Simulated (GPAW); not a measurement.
An input for GPAW 26.7.0 (CsCu2I3 (Cmcm)):

```python
import json
import numpy as np
from gpaw.mpi import world
from gpaw import GPAW

calc = GPAW('gs.gpw').fixed_density(kpts={'size': (2, 2, 2), 'gamma': True},
    nbands=408,
    convergence={'bands': 350},
    txt='nscf.txt')
calc.write('full.gpw', mode='all')
res = {}
kpts = calc.get_ibz_k_points()
res['kpts'] = kpts
res['eigenvalues'] = [calc.get_eigenvalues(kpt=k) for k in range(len(kpts))]
res['n_electrons'] = calc.get_number_of_electrons()

if world.rank == 0:
    with open('result.json', 'w') as f:
        json.dump(res, f, default=lambda x: x.tolist())
```

```sh
mpirun -n 4 gpaw python run.py
```

The stored states that it reads are on a 2×2×2 mesh. The structure is orthorhombic, space group Cmcm (No. 63). The conventional cell has a = 10.548 Å, b = 13.172 Å, c = 6.097 Å, α = 90.00°, β = 90.00°, γ = 90.00°. Cs has 10 I at 3.88 to 4.47 Å nearest. Nearest to Cu lie 4 I at 2.60 to 2.70 Å. Nearest to I lie 4 Cu at 2.70 Å and 2 Cs at 4.09 Å. Nearest to I lie 2 Cu at 2.60 Å and 4 Cs at 3.88 to 4.47 Å. Farther neighbours and most contacts between anions are not listed.

Question: How long will it take on 4 MPI ranks of Intel Xeon 6975P-C (Granite Rapids), shared host, and how much memory?

It took 4.4 min; on shared hardware allow 2.2 min to 8.7 min. Peak host memory was 2.3 GiB.

[Paths, hosts, dates, memory and timing lines, banners, echoed tables and standing remarks are left out of the program output.]

[Logs are printed without paths, hosts, clocks, repeated set-up lines and the standing remarks that a program may print on its own settings, such as how far it seeks lower states.]

[Runs of the session that timed out or met a known fault of the program may be left out.]

[Hosts, paths, dates, database ids (printed as entryN), source tags and the programs' standing remarks are cut or masked in the printed files.]
